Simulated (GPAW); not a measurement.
# Dielectric function and optical constants of BaZrO3, part 2 of 2

Aim: the dielectric function of BaZrO3, and the optical constants that follow from it.

GPAW 26.7.0; DFT, PBE, plane-wave PAW (GPAW data sets), scalar-relativistic, RPA, optical limit.

So far. Step 2 (Ground state): There is a gap, 3.31 eV on this mesh (points off the mesh can give less), so no carriers' term is needed.

## (4) Dielectric function, RPA

Transitions between filled and empty bands, summed over the zone, give the optical response, so mesh, band count and broadening shape it.

The induced potential is part of this response.

This step: DFT, PBE, plane-wave PAW (GPAW data sets), scalar-relativistic, RPA, optical limit (GPAW 26.7.0).

df.py reads:

```python
from gpaw.response.df import DielectricFunction

df = DielectricFunction('full.gpw', frequencies={'type': 'nonlinear', 'domega0': 0.03, 'omega2': 8},
                        ecut=50,
                        eta=0.15,
                        nbands=55,
                        txt='df.txt')
for direction in ['x']:
    df.get_dielectric_function(xc='RPA', direction=direction, filename=f'df_{direction}.csv')
```

Started as:

```console
OMP_NUM_THREADS=1 python df.py
```

Numbers of over 12 decimals in the logs are rounded to 6 here.

What it wrote:

```text
Using integrator: PointIntegrator
NonLinearFrequencyDescriptor(from 0.000 to 77.986 eV, 517 points)
Nonperiodic BCs:  [False False False]
Using integrator: PointIntegrator
NonLinearFrequencyDescriptor(from 0.000 to 77.986 eV, 517 points)
Nonperiodic BCs:  [False False False]

Calculating chi0 body with:
    Ground state adapter containing:
    Number of spins: 1
    Number of kpoints: 343
    Number of irreducible kpoints: 20
    Number of completely occupied states: 20
    Number of partially occupied states: 20

    Linear response parametrization:
    q_c: [0.0, 0.0, 0.0]
    Number of frequency points: 517
    Planewave cutoff: 50.0
    Number of bands: 55
    Number of planewaves: 57
    Broadening (eta): 0.15

Integrating chi0 body.

Symmetries of q_c:
    Direct symmetries (Uq -> q): 48
    Indirect symmetries (TUq -> q): 0
In total 48 allowed symmetries.

20 groups of equivalent kpoints. 94.169096% reduction.

Integral kind: spectral function

Calculating chi0 optical extensions with:
    Ground state adapter containing:
    Number of spins: 1
    Number of kpoints: 343
    Number of irreducible kpoints: 20
    Number of completely occupied states: 20
    Number of partially occupied states: 20

    Linear response parametrization:
    Number of frequency points: 517
    Planewave cutoff: 50.0
    Number of bands: 55
    Number of planewaves: 57
    Broadening (eta): 0.15
Integrating chi0 head and wings.

Symmetries of q_c:
    Direct symmetries (Uq -> q): 48
    Indirect symmetries (TUq -> q): 0
In total 48 allowed symmetries.

20 groups of equivalent kpoints. 94.169096% reduction.

Integral kind: spectral function wings
```

It took 13 s on 1 thread of Arm Neoverse V1, shared host; peak memory 0.35 GiB.

Numbers from this step:

* electronic dielectric constant ε∞, mean over x, y and z (by symmetry where fewer were run): 4.595
* main peak of Im epsilon, first axis: 6.223 eV

The Im ε, E ∥ x has structure finer than the step of the table below, so its rows give means over 0.5 eV, whole bins alone (the curve runs from 0 to 14.0 eV). Peaks (eV: height): 6.23: 7.41, 7.85: 6.18, 9.35: 5.89.

Values under the direct gap are tails of Lorentzian lines. Table of Im ε, E ∥ x by photon energy; means over each step:

photon energy (eV), Im ε, E ∥ x and a bar:
```
      0.5       0.01 
      1.0       0.02 
      1.5       0.03 
      2.0       0.05 
      2.5       0.08 
      3.0       0.14 #
      3.5       0.37 ##
      4.0       0.80 ####
      4.5       1.90 #########
      5.0       3.27 ###############
      5.5       3.84 ##################
      6.0       6.21 #############################
      6.5       6.38 ##############################
      7.0       3.83 ##################
      7.5       4.29 ####################
      8.0       5.73 ###########################
      8.5       4.08 ###################
      9.0       4.59 ######################
      9.5       5.50 ##########################
     10.0       4.75 ######################
     10.5       3.83 ##################
     11.0       2.20 ##########
     11.5       1.60 #######
     12.0       1.03 #####
     12.5       0.85 ####
     13.0       0.96 ####
     13.5       1.58 #######
```

Re ε, E ∥ x against photon energy:

| photon energy (eV) | Re ε, E ∥ x |
| --- | --- |
| 0.0 | 4.59 |
| 0.5 | 4.61 |
| 1.0 | 4.66 |
| 1.5 | 4.76 |
| 2.0 | 4.90 |
| 2.5 | 5.11 |
| 3.0 | 5.45 |
| 3.5 | 5.95 |
| 4.0 | 6.57 |
| 4.5 | 7.32 |
| 5.0 | 6.12 |
| 5.5 | 7.38 |
| 6.0 | 6.39 |
| 6.5 | 2.41 |
| 7.0 | 2.72 |
| 7.5 | 3.72 |
| 8.0 | 1.96 |
| 8.5 | 1.49 |
| 9.0 | 2.78 |
| 9.5 | 0.476 |
| 10.0 | -0.0847 |
| 10.5 | -1.29 |
| 11.0 | -1.54 |
| 11.5 | -0.745 |
| 12.0 | -0.339 |
| 12.5 | 0.298 |
| 13.0 | 0.839 |
| 13.5 | 0.869 |

Refractive index n and extinction k against photon energy:

| photon energy (eV) | n | k |
| --- | --- | --- |
| 0.0 | 2.14 | 0 |
| 0.5 | 2.15 | 0.00238 |
| 1.0 | 2.16 | 0.00496 |
| 1.5 | 2.18 | 0.00798 |
| 2.0 | 2.21 | 0.0119 |
| 2.5 | 2.26 | 0.0176 |
| 3.0 | 2.33 | 0.0286 |
| 3.5 | 2.44 | 0.0783 |
| 4.0 | 2.57 | 0.154 |
| 4.5 | 2.73 | 0.341 |
| 5.0 | 2.56 | 0.672 |
| 5.5 | 2.80 | 0.660 |
| 6.0 | 2.76 | 1.10 |
| 6.5 | 2.20 | 1.56 |
| 7.0 | 1.91 | 0.959 |
| 7.5 | 2.16 | 0.964 |
| 8.0 | 2.03 | 1.47 |
| 8.5 | 1.71 | 1.19 |
| 9.0 | 2.01 | 1.12 |
| 9.5 | 1.75 | 1.61 |
| 10.0 | 1.55 | 1.58 |
| 10.5 | 1.22 | 1.66 |
| 11.0 | 0.733 | 1.44 |
| 11.5 | 0.748 | 1.14 |
| 12.0 | 0.600 | 0.835 |
| 12.5 | 0.778 | 0.554 |
| 13.0 | 1.03 | 0.462 |
| 13.5 | 1.17 | 0.703 |

The loss function −Im 1/ε at q → 0, E ∥ x has structure finer than the step of the table below, so its rows give means over 0.5 eV, whole bins alone (the curve runs from 0 to 14.0 eV). Peaks (eV: height): 12.26: 1.16.

Values under the direct gap are tails of Lorentzian lines. Table of loss function −Im 1/ε at q → 0, E ∥ x by energy loss; means over each step:

energy loss (eV), loss function −Im 1/ε at q → 0, E ∥ x and a bar:
```
      0.5       0.00 
      1.0       0.00 
      1.5       0.00 
      2.0       0.00 
      2.5       0.00 
      3.0       0.00 
      3.5       0.01 
      4.0       0.02 #
      4.5       0.03 #
      5.0       0.06 ##
      5.5       0.06 ##
      6.0       0.08 ##
      6.5       0.14 ####
      7.0       0.18 #####
      7.5       0.14 ####
      8.0       0.16 ####
      8.5       0.22 ######
      9.0       0.17 #####
      9.5       0.18 #####
     10.0       0.21 ######
     10.5       0.23 #######
     11.0       0.33 #########
     11.5       0.51 ###############
     12.0       0.89 ##########################
     12.5       1.04 ##############################
     13.0       0.60 #################
     13.5       0.48 ##############
```

Values under the direct gap are tails of Lorentzian lines. The Im ε, E ∥ x by photon energy; read off at these points:

| photon energy (eV) | without local fields | with local fields |
| --- | --- | --- |
| 0.000 | 0 | 0 |
| 0.250 | 0.00535 | 0.00506 |
| 0.500 | 0.0108 | 0.0102 |
| 0.750 | 0.0165 | 0.0156 |
| 1.000 | 0.0227 | 0.0214 |
| 1.250 | 0.0294 | 0.0277 |
| 1.500 | 0.0369 | 0.0348 |
| 1.750 | 0.0456 | 0.0429 |
| 2.000 | 0.0559 | 0.0525 |
| 2.250 | 0.0686 | 0.0643 |
| 2.500 | 0.0851 | 0.0795 |
| 2.750 | 0.108 | 0.100 |
| 3.000 | 0.145 | 0.133 |
| 3.250 | 0.229 | 0.207 |
| 3.500 | 0.430 | 0.382 |
| 3.750 | 0.587 | 0.515 |
| 4.000 | 0.913 | 0.789 |
| 4.250 | 1.29 | 1.12 |
| 4.500 | 2.17 | 1.86 |
| 4.750 | 3.49 | 3.05 |
| 4.887 | 4.03 | 3.65 |
| 5.000 | 3.73 | 3.44 |
| 5.250 | 3.07 | 2.83 |
| 5.500 | 4.10 | 3.69 |
| 5.750 | 5.62 | 5.32 |
| 6.000 | 6.11 | 6.09 |
| 6.177 | 7.09 | 7.32 |
| 6.250 | 7.00 | 7.36 |
| 6.500 | 5.94 | 6.86 |
| 6.750 | 3.89 | 4.46 |
| 7.000 | 3.36 | 3.66 |
| 7.250 | 3.63 | 3.75 |
| 7.500 | 4.22 | 4.16 |
| 7.750 | 5.76 | 5.59 |
| 7.847 | 6.36 | 6.18 |
| 8.000 | 6.15 | 5.95 |
| 8.250 | 4.84 | 4.63 |
| 8.500 | 4.40 | 4.07 |
| 8.750 | 4.02 | 3.72 |
| 9.000 | 4.92 | 4.53 |
| 9.250 | 6.18 | 5.77 |
| 9.284 | 6.28 | 5.87 |
| 9.500 | 5.86 | 5.64 |
| 9.750 | 4.90 | 4.77 |
| 10.000 | 5.07 | 4.91 |
| 10.250 | 4.30 | 4.25 |
| 10.500 | 4.03 | 4.05 |
| 10.750 | 3.03 | 3.05 |
| 11.000 | 2.10 | 2.11 |
| 11.250 | 1.69 | 1.67 |
| 11.500 | 1.76 | 1.71 |
| 11.750 | 1.28 | 1.27 |
| 12.000 | 1.01 | 1.00 |
| 12.250 | 0.874 | 0.867 |
| 12.500 | 0.885 | 0.862 |
| 12.750 | 0.828 | 0.812 |
| 13.000 | 0.977 | 0.947 |
| 13.250 | 1.34 | 1.24 |
| 13.500 | 1.76 | 1.64 |
| 13.750 | 1.71 | 1.64 |

Optical constants at common wavelengths, from n + ik = √ε:

| wavelength (nm) | n | k | R (%) | 1/α |
| --- | --- | --- | --- | --- |
| 1550 | 2.15 | 0.004 | 13.4 | 32 µm |
| 1064 | 2.17 | 0.006 | 13.6 | 14 µm |
| 633 | 2.21 | 0.011 | 14.2 | 4.4 µm |
| 532 | 2.24 | 0.015 | 14.7 | 2.8 µm |
| 405 | 2.35 | 0.031 | 16.2 | 1.0 µm |
| 365 | 2.42 | 0.063 | 17.3 | 464 nm |
| 308 | 2.57 | 0.161 | 19.6 | 152 nm |

Below the direct gap, k and the depth come from the tails of the Lorentzian lines, not from transitions.

Rows near the edge hang on the gap, which this functional as a rule makes too small, and phonon-assisted absorption is left out.

## (5) What came out

```
electronic dielectric constant ε∞, mean over x, y and z (by symmetry where fewer were run) (RPA) : 4.59
main peak of Im epsilon, first axis                                                              : 6.22 eV
```

In words: At this level (PBE, RPA) BaZrO3 has ε∞ = 4.59 and n = 2.15 at 1550 nm, and Im ε peaks at 6.2 eV. On the mesh the gap is 3.26 eV and the least direct gap 3.40 eV, so on this mesh the band edges lie at different points. Local fields change the static value along x from 4.81 to 4.59 (-5 %). Distinct maxima of Im ε, read by a parabola through the highest points, lie at 6.22 eV (7.4), 7.87 eV (6.2), 9.33 eV (5.9) and 10.06 eV (5.0). Excitons and phonon-assisted transitions are missing; PBE gaps are as a rule too small, which pulls the onset down and ε∞ up. Spin-orbit coupling is left out although heavy atoms are present. The sum runs over mesh points, so small or evenly spaced maxima can still be ripples of the mesh. In this version of GPAW the matrix elements of the optical limit are incomplete, which can lower ε − 1 by up to a tenth where first-row anions or d states rule, and shift it by more in d metals.

[Machine, clock and banner lines and Python warnings are left out of the logs.]

[Logs are printed without paths, hosts, clocks, repeated set-up lines and the standing remarks that a program may print on its own settings, such as how far it seeks lower states.]

[Hosts, paths, dates, database ids (printed as entryN), source tags and the programs' standing remarks are cut or masked in the printed files.]
